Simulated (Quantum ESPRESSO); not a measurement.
# Fixed-spin-moment curve of MnIr

How stiff is the total moment of MnIr, and does E(M) have further minima?

Program: Quantum ESPRESSO 7.5. Level of theory: PBE; plane waves with GBRV 1.5 PBE potentials, no spin-orbit coupling. Results are calculated unless marked as measured.

**1. The structure**

It takes space group P4/mmm (No. 123, tetragonal). The conventional cell has a = 2.726 Å, b = 2.726 Å, c = 3.643 Å, α = 90.00°, β = 90.00°, γ = 90.00°. Mn has 8 Ir at 2.65 Å and 4 Mn at 2.73 Å nearest. Ir has 8 Mn at 2.65 Å and 4 Ir at 2.73 Å nearest. Farther neighbours are not listed.

The cell comes from the Crystallography Open Database.

**2. No moment imposed**

pw.in

```
&CONTROL
  calculation = 'scf'
  prefix = 'pwscf'
  outdir = './tmp'
  pseudo_dir = './pseudo'
  disk_io = 'nowf'
/
&SYSTEM
  ibrav = 0
  nat = 2
  ntyp = 2
  ecutwfc = 40
  ecutrho = 280
  nbnd = 24
  occupations = 'smearing'
  smearing = 'fd'
  degauss = 0.00734986
  nspin = 2
  starting_magnetization(1) = 0.2333
  starting_magnetization(2) = 0
/
&ELECTRONS
  conv_thr = 4d-09
  electron_maxstep = 150
  mixing_beta = 0.3
/
ATOMIC_SPECIES
Mn     54.9380 mn_pbe_v1.5.uspp.F.UPF
Ir    192.2170 ir_pbe_v1.2.uspp.F.UPF
CELL_PARAMETERS angstrom
   2.7258966415    0.0000000000    0.0000000000
   0.0000000000    2.7258966415    0.0000000000
   0.0000000000    0.0000000000    3.6430000000
ATOMIC_POSITIONS crystal
Mn      0.5000000000    0.5000000000    0.5000000000
Ir      0.0000000000    0.0000000000    0.0000000000
K_POINTS automatic
10 10 10 0 0 0
```

Command:

```console
$ OMP_NUM_THREADS=1 mpirun -n 2 pw.x -nk 2 -in pw.in > pw.out
```

The log of the run:

```text
Program PWSCF v.7.5 starts

     Message from routine setup:
     using ibrav=0 with symmetry is DISCOURAGED, use correct ibrav instead

     K-points division:     npool     =       2
     Subspace diagonalization in iterative solution of the eigenvalue problem:

     G-vector sticks info
     --------------------
     sticks:   dense  smooth     PW     G-vecs:    dense   smooth      PW
     Sum         593     341    109                14445     6231    1179

     Using Slab Decomposition

     bravais-lattice index     =            0
     lattice parameter (alat)  =       5.1512  a.u.
     unit-cell volume          =     182.6731 (a.u.)^3
     number of atoms/cell      =            2
     number of atomic types    =            2
     number of electrons       =        30.00
     number of Kohn-Sham states=           24
     kinetic-energy cutoff     =      40.0000  Ry
     charge density cutoff     =     280.0000  Ry
     scf convergence threshold =      4.0E-09
     mixing beta               =       0.3000
     number of iterations used =            8  plain     mixing
     Exchange-correlation= SLA  PW   PBE  PBE
                           (   1   4   3   4   0   0   0)

     celldm(1)=   5.151198  celldm(2)=   0.000000  celldm(3)=   0.000000
     celldm(4)=   0.000000  celldm(5)=   0.000000  celldm(6)=   0.000000

     crystal axes: (cart. coord. in units of alat)
               a(1) = (   1.000000   0.000000   0.000000 )
               a(2) = (   0.000000   1.000000   0.000000 )
               a(3) = (   0.000000   0.000000   1.336441 )

     reciprocal axes: (cart. coord. in units 2 pi/alat)
               b(1) = (  1.000000  0.000000  0.000000 )
               b(2) = (  0.000000  1.000000  0.000000 )
               b(3) = (  0.000000  0.000000  0.748256 )

     PseudoPot. # 1 for Mn read from file:
     mn_pbe_v1.5.uspp.F.UPF
     Pseudo is Ultrasoft + core correction, Zval = 15.0
     Generated by new atomic code, or converted to UPF format
     Using radial grid of  859 points,  6 beta functions with:
                l(1) =   0
                l(2) =   0
                l(3) =   1
                l(4) =   1
                l(5) =   2
                l(6) =   2
     Q(r) pseudized with  8 coefficients,  rinner =    0.950   0.950   0.950
                                                       0.950   0.950

     PseudoPot. # 2 for Ir read from file:
     ir_pbe_v1.2.uspp.F.UPF
     Pseudo is Ultrasoft + core correction, Zval = 15.0
     Generated by new atomic code, or converted to UPF format
     Using radial grid of  983 points,  7 beta functions with:
                l(1) =   0
                l(2) =   0
                l(3) =   1
                l(4) =   1
                l(5) =   1
                l(6) =   2
                l(7) =   2
     Q(r) pseudized with  8 coefficients,  rinner =    1.400   1.400   1.400
                                                       1.400   1.400

     atomic species   valence    mass     pseudopotential
     Mn               15.00    54.93800     Mn( 1.00)
     Ir               15.00   192.21700     Ir( 1.00)

     Starting magnetic structure
     atomic species   magnetization
     Mn              0.233
     Ir              0.000

     16 Sym. Ops., with inversion, found

   Cartesian axes

     site n.     atom                  positions (alat units)
         1        Mn     tau(   1) = (   0.5000000   0.5000000   0.6682205  )
         2        Ir     tau(   2) = (   0.0000000   0.0000000   0.0000000  )

     number of k points=   126  Fermi-Dirac smearing, width (Ry)=  0.0073

     Number of k-points >= 100: set verbosity='high' to print them.

     Dense  grid:    14445 G-vectors     FFT dimensions: (  27,  27,  40)

     Smooth grid:     6231 G-vectors     FFT dimensions: (  24,  24,  27)

     Check: negative core charge=   -0.000035
     Generating pointlists ...
     new r_m :   0.4013 (alat units)  2.0673 (a.u.) for type    1
     new r_m :   0.4013 (alat units)  2.0673 (a.u.) for type    2

     Initial potential from superposition of free atoms

     starting charge      28.9999, renormalised to      30.0000

     negative rho (up, down):  1.902E-01 1.906E-01
     Starting wfcs are   25 randomized atomic wfcs

     Self-consistent Calculation

     iteration #  1     ecut=    40.00 Ry     beta= 0.30
     Davidson diagonalization with overlap
     ethr =  1.00E-02,  avg # of iterations =  4.5

     negative rho (up, down):  1.720E-01 1.729E-01

     total energy              =    -392.84228833 Ry
     estimated scf accuracy    <       1.92720969 Ry

     total magnetization       =     1.90 Bohr mag/cell
     absolute magnetization    =     2.29 Bohr mag/cell

     iteration #  2     ecut=    40.00 Ry     beta= 0.30
     Davidson diagonalization with overlap
     ethr =  6.42E-03,  avg # of iterations =  1.5

     negative rho (up, down):  1.647E-01 1.659E-01

     total energy              =    -392.95566460 Ry
     estimated scf accuracy    <       0.19280366 Ry

     total magnetization       =     2.43 Bohr mag/cell
     absolute magnetization    =     2.75 Bohr mag/cell

     iteration #  3     ecut=    40.00 Ry     beta= 0.30
     Davidson diagonalization with overlap
     ethr =  6.43E-04,  avg # of iterations =  2.4

     negative rho (up, down):  1.626E-01 1.638E-01

     total energy              =    -392.95129429 Ry
     estimated scf accuracy    <       0.80247051 Ry

     total magnetization       =     2.24 Bohr mag/cell
     absolute magnetization    =     2.65 Bohr mag/cell

     [... further iterations left out ...]

     iteration # 14     ecut=    40.00 Ry     beta= 0.30
     Davidson diagonalization with overlap
     ethr =  6.28E-10,  avg # of iterations =  2.5

     negative rho (up, down):  1.577E-01 1.592E-01

     total energy              =    -393.00869645 Ry
     estimated scf accuracy    <       0.00000006 Ry

     total magnetization       =     2.44 Bohr mag/cell
     absolute magnetization    =     2.83 Bohr mag/cell

     iteration # 15     ecut=    40.00 Ry     beta= 0.30
     Davidson diagonalization with overlap
     ethr =  2.11E-10,  avg # of iterations =  2.0

     negative rho (up, down):  1.577E-01 1.592E-01

     total energy              =    -393.00869663 Ry
     estimated scf accuracy    <       0.00000002 Ry

     total magnetization       =     2.44 Bohr mag/cell
     absolute magnetization    =     2.83 Bohr mag/cell

     iteration # 16     ecut=    40.00 Ry     beta= 0.30
     Davidson diagonalization with overlap
     ethr =  5.48E-11,  avg # of iterations =  2.0

     negative rho (up, down):  1.577E-01 1.592E-01

     total energy              =    -393.00869666 Ry
     estimated scf accuracy    <          6.7E-09 Ry

     total magnetization       =     2.44 Bohr mag/cell
     absolute magnetization    =     2.82 Bohr mag/cell

     iteration # 17     ecut=    40.00 Ry     beta= 0.30
     Davidson diagonalization with overlap
     ethr =  2.24E-11,  avg # of iterations =  2.2

     negative rho (up, down):  1.577E-01 1.592E-01

     Magnetic moment per site  (integrated on atomic sphere of radius R)
     atom   1 (R=0.401)  charge= 13.6447  magn=  2.5414
     atom   2 (R=0.401)  charge= 12.5918  magn= -0.1208

     End of self-consistent calculation

     Number of k-points >= 100: set verbosity='high' to print the bands.

     the Fermi energy is    20.7226 ev

!    total energy              =    -393.00869670 Ry
     estimated scf accuracy    <          5.3E-10 Ry
     smearing contrib. (-TS)   =      -0.00649207 Ry
     internal energy E=F+TS    =    -393.00220462 Ry

     The total energy is F=E-TS. E is the sum of the following terms:
     one-electron contribution =     -98.86950202 Ry
     hartree contribution      =      71.44261612 Ry
     xc contribution           =     -76.97996951 Ry
     ewald contribution        =    -288.59534921 Ry

     total magnetization       =     2.44 Bohr mag/cell
     absolute magnetization    =     2.82 Bohr mag/cell

     convergence has been achieved in  17 iterations

=------------------------------------------------------------------------------=
   JOB DONE.
=------------------------------------------------------------------------------=
```

The job ended after 59 s (2 MPI ranks of Arm Neoverse V1, shared host; peak memory 0.24 GiB; 2 min of CPU time).

Spin moment in the atom's sphere by atom:

```csv
atom,spin moment in the atom's sphere (μB)
Mn1,2.54
Ir2,-0.12
```

Read from the output:

```
smearing term TS       : 0.08833 eV
magnetization          : 2.436 μB
absolute magnetization : 2.824 μB
final state            : ferromagnetic
```

**3. Moment fixed at 0 μB**

The two spin channels are filled to separate Fermi energies, so that the total moment meets the target. Half of the up one less the down one is the slope dE/dM.

Changes to pw.in since step 2:

```diff
@@ -18,4 +18,5 @@
   nspin = 2
-  starting_magnetization(1) = 0.2333
+  starting_magnetization(1) = 0.0117
   starting_magnetization(2) = 0
+  tot_magnetization = 0
 /
```

The log of the run:

```text
     [... lines left out ...]
Program PWSCF v.7.5 starts
     [... lines left out ...]
     number of atoms/cell      =            2
     [... lines left out ...]
     number of electrons       =        30.00 (up:  15.00, down:  15.00)
     number of Kohn-Sham states=           24
     kinetic-energy cutoff     =      40.0000  Ry
     charge density cutoff     =     280.0000  Ry
     scf convergence threshold =      4.0E-09
     [... lines left out ...]
     16 Sym. Ops., with inversion, found
     [... lines left out ...]
     number of k points=   126  Fermi-Dirac smearing, width (Ry)=  0.0073
     [... lines left out ...]
     iteration # 15     ecut=    40.00 Ry     beta= 0.30
     [... lines left out ...]
     Magnetic moment per site  (integrated on atomic sphere of radius R)
     atom   1 (R=0.401)  charge= 13.6642  magn=  0.0001
     atom   2 (R=0.401)  charge= 12.5543  magn= -0.0000
     [... lines left out ...]
     the spin up/dw Fermi energies are    20.5953   20.5954 ev
!    total energy              =    -392.99784322 Ry
     estimated scf accuracy    <          1.4E-09 Ry
     smearing contrib. (-TS)   =      -0.00816089 Ry
     [... lines left out ...]
     total magnetization       =    -0.00 Bohr mag/cell
     absolute magnetization    =     0.00 Bohr mag/cell
     convergence has been achieved in  15 iterations
```

Elapsed: 51 s, on 2 MPI ranks; peak memory 0.24 GiB.

This step gave:

```
magnetization                                 : 0 μB
absolute magnetization                        : 0 μB
half the difference of the two Fermi energies : 0 meV
largest moment                                : 0 μB
```

**4. Moment fixed at 0.548 μB**

Changes to pw.in since step 3:

```diff
@@ -18,5 +18,5 @@
   nspin = 2
-  starting_magnetization(1) = 0.0117
+  starting_magnetization(1) = 0.0365
   starting_magnetization(2) = 0
-  tot_magnetization = 0
+  tot_magnetization = 0.548
 /
```

The log of the run:

```text
     [... lines left out ...]
Program PWSCF v.7.5 starts
     [... lines left out ...]
     number of atoms/cell      =            2
     [... lines left out ...]
     number of electrons       =        30.00 (up:  15.27, down:  14.73)
     number of Kohn-Sham states=           24
     kinetic-energy cutoff     =      40.0000  Ry
     charge density cutoff     =     280.0000  Ry
     scf convergence threshold =      4.0E-09
     [... lines left out ...]
     16 Sym. Ops., with inversion, found
     [... lines left out ...]
     number of k points=   126  Fermi-Dirac smearing, width (Ry)=  0.0073
     [... lines left out ...]
     iteration # 14     ecut=    40.00 Ry     beta= 0.30
     [... lines left out ...]
     Magnetic moment per site  (integrated on atomic sphere of radius R)
     atom   1 (R=0.401)  charge= 13.6618  magn=  0.7260
     atom   2 (R=0.401)  charge= 12.5575  magn= -0.1628
     [... lines left out ...]
     the spin up/dw Fermi energies are    20.4937   20.7501 ev
!    total energy              =    -393.00074677 Ry
     estimated scf accuracy    <          1.5E-09 Ry
     smearing contrib. (-TS)   =      -0.00705826 Ry
     [... lines left out ...]
     total magnetization       =     0.55 Bohr mag/cell
     absolute magnetization    =     0.95 Bohr mag/cell
     convergence has been achieved in  14 iterations
```

The job ended after 50 s (2 MPI ranks; peak memory 0.24 GiB; 100 s of CPU time).

Spin moment in the atom's sphere by atom:

```csv
atom,spin moment in the atom's sphere (μB)
Mn1,0.726
Ir2,-0.163
```

Read from the output:

```
magnetization                                 : 0.548 μB
absolute magnetization                        : 0.946 μB
half the difference of the two Fermi energies : -128.2 meV
```

**5. Moment fixed at 1.096 μB**

Changes to pw.in since step 4:

```diff
@@ -18,5 +18,5 @@
   nspin = 2
-  starting_magnetization(1) = 0.0365
+  starting_magnetization(1) = 0.0731
   starting_magnetization(2) = 0
-  tot_magnetization = 0.548
+  tot_magnetization = 1.096
 /
```

The log of the run:

```text
     [... lines left out ...]
Program PWSCF v.7.5 starts
     [... lines left out ...]
     number of atoms/cell      =            2
     [... lines left out ...]
     number of electrons       =        30.00 (up:  15.55, down:  14.45)
     number of Kohn-Sham states=           24
     kinetic-energy cutoff     =      40.0000  Ry
     charge density cutoff     =     280.0000  Ry
     scf convergence threshold =      4.0E-09
     [... lines left out ...]
     16 Sym. Ops., with inversion, found
     [... lines left out ...]
     number of k points=   126  Fermi-Dirac smearing, width (Ry)=  0.0073
     [... lines left out ...]
     iteration # 14     ecut=    40.00 Ry     beta= 0.30
     [... lines left out ...]
     Magnetic moment per site  (integrated on atomic sphere of radius R)
     atom   1 (R=0.401)  charge= 13.6573  magn=  1.3080
     atom   2 (R=0.401)  charge= 12.5645  magn= -0.1962
     [... lines left out ...]
     the spin up/dw Fermi energies are    20.5298   20.7365 ev
!    total energy              =    -393.00597378 Ry
     estimated scf accuracy    <          3.5E-09 Ry
     smearing contrib. (-TS)   =      -0.00534986 Ry
     [... lines left out ...]
     total magnetization       =     1.10 Bohr mag/cell
     absolute magnetization    =     1.59 Bohr mag/cell
     convergence has been achieved in  14 iterations
```

The job ended after 50 s (2 MPI ranks; peak memory 0.24 GiB; 99 s of CPU time).

This step gave:

```
magnetization                                 : 1.096 μB
absolute magnetization                        : 1.592 μB
half the difference of the two Fermi energies : -103.4 meV
largest moment                                : 1.308 μB
```

**6. The curve**

The runs not shown differ in the target, the start and the number of states alone. The point at 2.44 μB is the free run, entered with slope zero.

Table of energy over the lowest by total spin moment:

```csv
total spin moment (μB a cell),energy over the lowest (meV a cell)
0.00,148
0.55,108
1.10,37.0
1.65,4.40
2.19,1.10
2.44,0
2.74,5.36
3.29,64.7
```

The dE/dM by total spin moment:

```csv
total spin moment (μB a cell),dE/dM (meV/μB)
0.00,-0.0403
0.55,-128
1.10,-103
1.65,-18.4
2.19,-5.71
2.44,0
2.74,41.7
3.29,184
```

The largest site moment by total spin moment:

```csv
total spin moment (μB a cell),largest site moment (μB)
0.00,6.3e-5
0.55,0.726
1.10,1.31
1.65,1.81
2.19,2.32
2.44,2.54
2.74,2.78
3.29,3.09
```

**7. Results**

| Property | Result |
| --- | --- |
| moment of the free run | 2.44 μB a cell |
| energy at zero total moment | 148 meV a cell over the lowest |
| ΔE/ΔM² from the lowest point to 2.74 and to 2.19 μB | 58 and 19 meV/μB² |

At zero total moment the site moments vanish, so the 148 meV a cell is the energy of forming them. The points show one minimum alone. The cell holds one seeded atom, so opposed orders, which may lie lower, cannot form in it. Energies are free energies at an electronic temperature of 1160 K, which lowers moments and differences where the moments are itinerant.

[Logs and program files are shortened in this print: banners, set-up blocks, solver, clock and traceback lines can be left out without a mark of their own.]

[Logs are printed without paths, hosts, clocks, repeated set-up lines and the standing remarks that a program may print on its own settings, such as how far it seeks lower states.]

[Hosts, paths, dates, database ids (printed as entryN), source tags and the programs' standing remarks are cut or masked in the printed files.]

[Where a cell is said to come from a database of computed structures, the database is the Materials Project.]
